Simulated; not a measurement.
# Monolayer Tl2S: surface electronic structure, part 4 of 4

How far below the vacuum do the levels of monolayer Tl2S lie, and where along the normal do they sit?

DFT, PBEsol, plane-wave PAW, default files, scalar-relativistic (the session's first sound run).

So far, ionisation potential, upper face (eV): step 3 (relaxing the atoms, PBEsol) 4.80; step 4 (layer-resolved bands, DOS and potential, PBEsol) 4.76; step 5 (with spin–orbit coupling, PBEsol spin-orbit) 4.84.

## (6) Constant-energy maps

This step: DFT, PBEsol, plane-wave PAW, default files, scalar-relativistic.

Analysers record intensity over the zone at fixed energy, so the same weights are taken on a square grid of wave vectors.

input.yaml reads:

```yaml
crystal:
  lattice:
    - [6.7405651906, 0.0, 0.0]
    - [-3.3702825953, 5.8375006909, 0.0]
    - [0.0, 0.0, 18.3319344682]
  atoms:
    - { symbol: Tl, position: [0.9589906594, 0.6315257956, 0.5939230845] }
    - { symbol: Tl, position: [0.3684742044, 0.3274648638, 0.5939230845] }
    - { symbol: Tl, position: [0.6725351362, 0.0410093406, 0.5939230845] }
    - { symbol: S, position: [0.3333333333, 0.6666666667, 0.5146947124] }
    - { symbol: S, position: [0.0, 0.0, 0.509444622] }
    - { symbol: S, position: [0.6666666667, 0.3333333333, 0.4753301455] }
    - { symbol: Tl, position: [0.6612984806, 0.7047527274, 0.4057580789] }
    - { symbol: Tl, position: [0.2952472726, 0.9565457532, 0.4057580789] }
    - { symbol: Tl, position: [0.0434542468, 0.3387015194, 0.4057580789] }
kpoints:
  mp_grid: { grid: [6, 6, 1] }
scf:
  occupations: { method: fermi_dirac, width: 0.02 }
  n_extra_bands: 16
hamiltonian:
  xc: pbesol
  pseudopotentials: { kind: paw }
output:
  forces: true
  write_potential: true
  volumetric_format: []
  eigenstates:
    kpoints:
      - [0.3230668, -0.2477747, 0.0]
      - [0.4076835, -0.2900831, 0.0]
      - [0.4923001, -0.3323914, 0.0]
      - [-0.4230832, -0.3746997, 0.0]
      - [-0.3384666, -0.417008, 0.0]
      - [-0.2538499, -0.4593164, 0.0]
      # [... 137 more points ...]
      - [-0.0846166, 0.0423083, 0.0]
      - [0.0, 0.0, 0.0]
    e_range: [-3.0, 1.5]
    unfold:
      supercell_matrix: [[1, 0, 0], [0, 1, 0], [0, 0, 1]]
      layers:
        axis: 3
        edges: [0.18756, 0.423151, 0.467111, 0.53257, 0.577577, 0.812121]
efield:
  axis: 3
  dipole_correction: true
```

On the command line:

```sh
> dft run input.yaml --threads 4 --pin off --max-ram 8192MiB --backend cpu --events-out ev --progress --plain --runs-dir out
```

Numbers of over 12 decimals in the logs are rounded to 6 here.

The program printed:

```text
[...]
Crystal: 9 atoms, lattice volume = 721.326 Å³
Basis set: ecut = 420 eV, 14113 PW (Γ), exchange–correlation on 96×96×250 points (8 copies of the dense FFT grid, shifted against one another)
Bands: 64, of which v1, the nominal top of the filled ones, is band 48 counted from 1 (47 counted from 0)
Symmetry: 3 space group operations
[...]
k-points: 8 of 36 (time reversal used)
[...]
SCF iter   1: F=—  HF=-70430.947547 eV  |F-HF|=—  |Δ(HF+E_count)|=         —  Δρ=2.48e-3  dr2=7.56e-2  ethr=1.77e-3  p=0.007 e·Å  D=1.84e-3 V/Å  ΔV_dip=-0.03 eV  dr2_dipole=4.75e-5  V_vac-E_F(+/−)=3.97/4.00 eV  ⟨swp⟩=7.4  Hψ=2383  notcnv=0  defer=11
[...]
SCF iter   8: F=-70430.933622 eV  HF=-70430.933622 eV  |F-HF|=3.07e-8  |Δ(HF+E_count)|=   1.32e-6  Δρ=1.77e-6  dr2=2.96e-8  ethr=1.04e-10  p=0.011 e·Å  D=2.84e-3 V/Å  ΔV_dip=-0.05 eV  dr2_dipole=1.70e-11  V_vac-E_F(+/−)=4.06/4.12 eV  ⟨swp⟩=19.0  Hψ=4499  notcnv=0
SCF 1 converged in 8 iterations: F = -70430.933622 eV  dr2 = 2.96e-8
[...]
SCF converged after 8 iterations
Free energy (F): -70430.933622 eV
[...]
Internal energy: -70430.933622 eV  (E = F + TS)
E sigma→0 (E₀):  -70430.933622 eV
Fermi energy:    0.063544 eV
Dipole field:    D = 0.002847 V/Å  (p = 0.011350 e·Å, saw-weighted, corrected)
Work function:   Φ+ = 4.0646 eV   Φ− = 4.1168 eV
[...]
--- Forces (eV/Å), atoms counted from 1 ---
  atom   1  Tl    -0.00010271     0.00032332     0.03267445
  atom   2  Tl    -0.00022865    -0.00025061     0.03267445
  atom   3  Tl     0.00033136    -0.00007271     0.03267445
  atom   4  S      0.00000000     0.00000000     0.00011017
  atom   5  S      0.00000000    -0.00000000    -0.00121168
  atom   6  S     -0.00000000    -0.00000000    -0.00138851
  atom   7  Tl     0.00033889    -0.00197650    -0.03183505
  atom   8  Tl     0.00154225     0.00128174    -0.03183505
  atom   9  Tl    -0.00188114     0.00069476    -0.03183505
  max |Σ_I F_I| component: 2.82e-5 eV/Å
--- Band table (eV; the first three rows and the last of 8) ---
  k-point 0: bands = [... 44 lower, -1.7911, -0.7996, -0.7996, -0.7851, 1.7134, 1.9950, 2.0258, 2.2244, ... 12 higher]
  k-point 1: bands = [... 44 lower, -1.3679, -1.1028, -0.9176, -0.7312, 1.4402, 1.5232, 1.9260, 2.3445, ... 12 higher]
  k-point 2: bands = [... 44 lower, -1.3587, -1.2943, -0.8119, -0.6686, 1.0147, 1.6963, 2.4438, 2.6758, ... 12 higher]
  k-point 7: bands = [... 44 lower, -1.6186, -1.2453, -1.0880, -1.0406, 2.0248, 2.0645, 2.0704, 2.1578, ... 12 higher]
```

It took 3.3 min on 4 threads of Arm Neoverse V2, shared host; peak memory 3.5 GiB; 13 min of CPU time.

This step gave:

```yaml
free_energy: -70430.9336 eV
fermi_energy: 0.06354 eV
gap_on_the_k_mesh: 1.378 eV
ionisation_potential_upper_face: 4.762 eV
upper_vacuum_level_less_the_lowest_empty_level_kohn_sham_affinity: 3.384 eV
ionisation_potential_lower_face: 4.815 eV
```

A(k, E = -0.30 eV), top over kx and ky. Zero: valence-band maximum; centre [0, 0, 0]; axes [1, 0, 0], [0, 1, 0].

Values in eV⁻¹, 12 rows by 16 columns, each cell a mean:
```
0.682 0.652 0.688 0.788 0.719 0.703 0.750 0.701 0.688 0.747 0.713 0.711 0.796 0.698 0.651 0.682
0.663 0.609 0.638 0.746 0.707 0.768 0.797 0.726 0.734 0.799 0.761 0.708 0.738 0.628 0.606 0.662
0.640 0.651 0.767 0.827 0.682 0.601 0.654 0.641 0.650 0.654 0.598 0.693 0.825 0.784 0.664 0.640
0.666 0.683 0.730 0.710 0.672 0.631 0.648 0.694 0.693 0.646 0.633 0.663 0.695 0.732 0.672 0.655
0.693 0.838 0.747 0.636 0.643 0.698 0.662 0.661 0.660 0.663 0.701 0.642 0.646 0.768 0.828 0.705
0.704 0.779 0.651 0.634 0.675 0.682 0.652 0.615 0.616 0.651 0.679 0.673 0.632 0.639 0.767 0.711
0.711 0.767 0.639 0.632 0.673 0.679 0.651 0.616 0.615 0.652 0.682 0.675 0.634 0.651 0.779 0.704
0.705 0.828 0.768 0.646 0.642 0.701 0.663 0.660 0.661 0.662 0.698 0.643 0.636 0.747 0.838 0.693
0.655 0.672 0.732 0.695 0.663 0.633 0.646 0.693 0.694 0.648 0.631 0.672 0.710 0.730 0.683 0.666
0.640 0.664 0.784 0.825 0.693 0.598 0.654 0.650 0.641 0.654 0.601 0.682 0.827 0.767 0.651 0.640
0.662 0.606 0.628 0.738 0.708 0.761 0.799 0.734 0.726 0.797 0.768 0.707 0.746 0.638 0.609 0.663
0.682 0.651 0.698 0.796 0.711 0.713 0.747 0.688 0.701 0.750 0.703 0.719 0.788 0.688 0.652 0.682
```
Columns: kx (Å⁻¹) from -0.631 to 0.631; rows upwards: ky (Å⁻¹) from -0.631 to 0.631.

A(k, E = -0.80 eV), top over kx and ky. Zero: valence-band maximum; centre [0, 0, 0]; axes [1, 0, 0], [0, 1, 0].

Ten even steps from '_' (0.287 eV⁻¹) to '@' (0.775 eV⁻¹):
```
##++====++**==::::::++##++==++****
====****++++::______--++++**##====
++++**++++**==..__..==**++++++++++
%%++::::++****++++++++##++::::++%%
**::____==++==**@@**==++==____::**
++..__..++**==**@@**==**++..__..++
++::..==##@@##%%##%%##@@##==..::++
**==++****####++::++##%%**++++==**
++**##++--++%%::__::%%++--++##**++
**==++++**%%##++::++####****++==**
++::..==##@@##%%##%%##@@##==..::++
++..__..++**==**@@**==**++..__..++
**::____==++==**@@**==++==____::**
%%++::::++##++++++++****++::::++%%
++++++++++**==..__..==**++++**++++
====##**++++--______::++++****====
****++==++##++::::::==**++====++##
```
Columns: kx (Å⁻¹) from -0.631 to 0.631; rows upwards: ky (Å⁻¹) from -0.631 to 0.631.

Levels are drawn here with a half width of 0.2 eV, so heights of A(k,E) don't compare between steps with other widths.

In the map at -0.30 eV the intensity peaks 0.57 Å⁻¹ from the map's centre (the map runs past the first zone), and 100 % of the points pass 30 % of that peak; the grid step of 0.08 Å⁻¹ is coarse against sharp contours.

## (7) Spin texture

This step: DFT, PBEsol, plane-wave PAW, default files, with spin-orbit coupling.

With spinors each state has a spin direction, which spin-resolved photoemission measures; a small grid round the zone centre shows its winding.

input.yaml, the sections that differ from step 6:

```yaml
kpoints:
  mp_grid: { grid: [6, 6, 1] }
  band_path:
    path:
      - [-0.1609191, -0.0589005, 0.0]
      - [-0.1206894, -0.0790154, 0.0]
      - [-0.0804596, -0.0991303, 0.0]
      - [-0.0402298, -0.1192452, 0.0]
      - [0.0, -0.1393601, 0.0]
      - [0.0402298, -0.159475, 0.0]
      # [... 73 more points ...]
      - [0.1206894, 0.0790154, 0.0]
      - [0.1609191, 0.0589005, 0.0]
    npoints: 1
scf:
  occupations: { method: fermi_dirac, width: 0.02 }
  n_extra_bands: 32
hamiltonian:
  xc: pbesol
  pseudopotentials: { kind: paw_fr }
output:
  forces: true
  write_potential: true
  volumetric_format: []
  fatbands: true
magnetization:
  noncollinear: true
  spin_orbit: true
# crystal, efield: as in step 6
```

The program printed:

```text
[...]
Crystal: 9 atoms, lattice volume = 721.326 Å³
Basis set: ecut = 420 eV, 14113 PW (Γ), exchange–correlation on 96×96×250 points (8 copies of the dense FFT grid, shifted against one another)
Bands: 128, of which v1, the nominal top of the filled ones, is band 96 counted from 1 (95 counted from 0)
Symmetry: 3 space group operations + 3 with time reversal
[...]
k-points: 8 of 36 (time reversal used)
Projection manifold: j_resolved (fully-relativistic pseudo-atomic orbitals)
[...]
SCF iter   1: F=—  HF=-70642.370304 eV  |F-HF|=—  |Δ(HF+E_count)|=         —  Δρ=1.81e-2  dr2=7.96e0  dr2_m=0.00e0 (ungated)  ethr=3.10e-3  |M|=0.00e0 ∫|m|=0.00e0 μB  |m|>n=0.0e0 m-floor=0.0e0 τ_xc=0.0e0  β_m=0.30  p=-0.000 e·Å  D=-4.98e-9 V/Å  ΔV_dip=0.00 eV  dr2_dipole=8.18e-5  V_vac-E_F(+/−)=5.75/5.75 eV  ⟨swp⟩=6.2  Hψ=5097  notcnv=0  defer=69
[...]
SCF iter  10: F=-70640.360765 eV  HF=-70640.360765 eV  |F-HF|=1.17e-8  |Δ(HF+E_count)|=   1.61e-7  Δρ=1.88e-6  dr2=3.14e-8  dr2_m=0.00e0 (ungated)  ethr=1.04e-10  |M|=0.00e0 ∫|m|=0.00e0 μB  |m|>n=0.0e0 m-floor=0.0e0 τ_xc=0.0e0  p=0.011 e·Å  D=2.84e-3 V/Å  ΔV_dip=-0.05 eV  dr2_dipole=1.21e-10  V_vac-E_F(+/−)=4.22/4.27 eV  ⟨swp⟩=25.1  Hψ=10004  notcnv=0
SCF 1 converged in 10 iterations: F = -70640.360765 eV  dr2 = 3.14e-8
[...]
SCF converged after 10 iterations
Magnetization: |M| = 0.0000 μB,  M = (+0.0000, +0.0000, +0.0000) μB
Absolute magnetization: 0.0000 μB (∫|m|)
  site 0: m = (+0.0000, +0.0000, +0.0000) μB, |m| = 0.0000 μB  (R = 1.16 Å)
  site 1: m = (+0.0000, +0.0000, +0.0000) μB, |m| = 0.0000 μB  (R = 1.16 Å)
  site 2: m = (+0.0000, +0.0000, +0.0000) μB, |m| = 0.0000 μB  (R = 1.16 Å)
  site 3: m = (+0.0000, +0.0000, +0.0000) μB, |m| = 0.0000 μB  (R = 1.16 Å)
  site 4: m = (+0.0000, +0.0000, +0.0000) μB, |m| = 0.0000 μB  (R = 1.16 Å)
  site 5: m = (+0.0000, +0.0000, +0.0000) μB, |m| = 0.0000 μB  (R = 1.17 Å)
  site 6: m = (+0.0000, +0.0000, +0.0000) μB, |m| = 0.0000 μB  (R = 1.17 Å)
  site 7: m = (+0.0000, +0.0000, +0.0000) μB, |m| = 0.0000 μB  (R = 1.17 Å)
  site 8: m = (+0.0000, +0.0000, +0.0000) μB, |m| = 0.0000 μB  (R = 1.17 Å)
Free energy (F): -70640.360765 eV
[...]
Internal energy: -70640.360765 eV  (E = F + TS)
E sigma→0 (E₀):  -70640.360765 eV
Fermi energy:    -0.077228 eV
Dipole field:    D = 0.002828 V/Å  (p = 0.011272 e·Å, saw-weighted, corrected)
Work function:   Φ+ = 4.2162 eV   Φ− = 4.2681 eV
[...]
--- Forces (eV/Å), atoms counted from 1 ---
  atom   1  Tl     0.00182263    -0.00133534    -0.01577945
  atom   2  Tl     0.00024512     0.00224611    -0.01577945
  atom   3  Tl    -0.00206775    -0.00091077    -0.01577945
  atom   4  S      0.00000000    -0.00000000     0.00665008
  atom   5  S      0.00000000    -0.00000000     0.00334733
  atom   6  S     -0.00000000    -0.00000000    -0.00826473
  atom   7  Tl     0.00552271    -0.01294515     0.01518842
  atom   8  Tl     0.00844948     0.01125538     0.01518842
  atom   9  Tl    -0.01397219     0.00168977     0.01518842
  max |Σ_I F_I| component: 4.04e-5 eV/Å
--- Band table (eV; the first three rows and the last of 8) ---
  k-point 0: bands = [... 92 lower, -0.8718, -0.8718, -0.8135, -0.8135, 1.4930, 1.4930, 1.7848, 1.7848, ... 28 higher]
  k-point 1: bands = [... 92 lower, -1.0199, -1.0158, -0.8003, -0.7914, 1.2194, 1.2572, 1.2965, 1.3299, ... 28 higher]
  k-point 2: bands = [... 92 lower, -0.8751, -0.8735, -0.7505, -0.7370, 0.7996, 0.8111, 1.4570, 1.4722, ... 28 higher]
  k-point 7: bands = [... 92 lower, -1.1632, -1.1498, -1.1140, -1.0958, 1.6268, 1.6373, 1.6565, 1.7147, ... 28 higher]
```

Elapsed: 18 min, on 4 threads; peak memory 6.3 GiB; 70 min of CPU time.

Numbers from this step:

| Item | Value |
| --- | --- |
| free energy | -70640.3608 eV |
| Fermi energy | -0.07723 eV |
| gap on the k-mesh | 1.230 eV |
| ionisation potential, upper face | 4.837 eV |
| upper vacuum level less the lowest empty level (Kohn–Sham affinity) | 3.608 eV |
| ionisation potential, lower face | 4.889 eV |

Band 87 along the map's middle row and column:

```csv
kx (1/Å),ky (1/Å),E (eV),<σx>,<σy>,<σz>
0.00,-0.15,-0.97,0.03,0.00,-0.96
0.00,-0.11,-1.04,0.06,0.00,-0.96
0.00,-0.07,-1.12,0.04,0.00,-0.94
-0.15,0.00,-0.93,0.04,0.81,-0.04
-0.11,0.00,-1.01,0.04,0.62,-0.04
-0.07,0.00,-1.11,0.03,0.35,-0.02
0.07,0.00,-1.11,-0.03,-0.35,0.02
0.11,0.00,-1.01,-0.04,-0.62,0.04
0.15,0.00,-0.93,-0.04,-0.81,0.04
0.00,0.07,-1.12,-0.04,0.00,0.94
0.00,0.11,-1.04,-0.06,0.00,0.96
0.00,0.15,-0.97,-0.03,0.00,0.96
```

Over the map, band 87 has a mean tangential spin of -0.30, a mean radial spin of -0.02 and a mean |σz| of 0.69, mostly out of the plane. Bands are counted by energy, so a crossing mixes characters, and in degenerate pairs only the sum is defined.

## (8) What came out

- ionisation potential: 4.76 eV (upper face; lower face 4.81 eV)
- electron affinity (Kohn–Sham): 3.38 eV (slab's lowest empty level against the upper vacuum)
- Tl 5d centre of the filled part above −10 eV, from the plotted curve, layer 1: -9.77 eV

**Reading.** The valence top of monolayer Tl2S lies 4.76 eV (upper face; lower face 4.81 eV) below the vacuum and the lowest empty level 3.38 eV below the vacuum of the upper face without spin–orbit coupling (4.84 and 3.61 eV with it). The gap on the path is indirect, from a point between K and Γ to M; with spin–orbit coupling it is indirect, from a point between K and Γ to M, 1.22 eV. The scalar-relativistic gap is 0.36 eV wider than in the crystal as given, the usual direction, since the bands that disperse along the stacking narrow in few sheets; relaxation of the sheet may add to it. At 21.2 eV the valence spectrum has its highest listed peaks within 8.65 eV at 1.1 eV (S 3p) and 5.2 eV (S 3p). At 1486.7 eV the valence spectrum has its highest listed peak within 13 eV at 10.2 eV (Tl 5d). The shell named is the one with most of the intensity, cross sections included, not always the one with most states there. With spin-orbit coupling on, the ionisation potential moves from 4.76 to 4.84 eV. The structure comes from a computed Materials Project entry, not from a measurement. Semilocal functionals put filled localised shells such as Tl 5d too near the top of the filled states. The affinity uses the Kohn–Sham gap, which is too small, so the true affinity is lower and the true ionisation potential usually higher.

[Logs are printed without paths, hosts, clocks, repeated set-up lines and the standing remarks that a program may print on its own settings, such as how far it seeks lower states.]

[Hosts, paths, dates, database ids (printed as entryN), source tags and the programs' standing remarks are cut or masked in the printed files.]

[Maps of the electrostatic potential energy from the program leave out the sawtooth potential of an applied field or a dipole correction, so their vacuum need not be flat; work functions include it.]
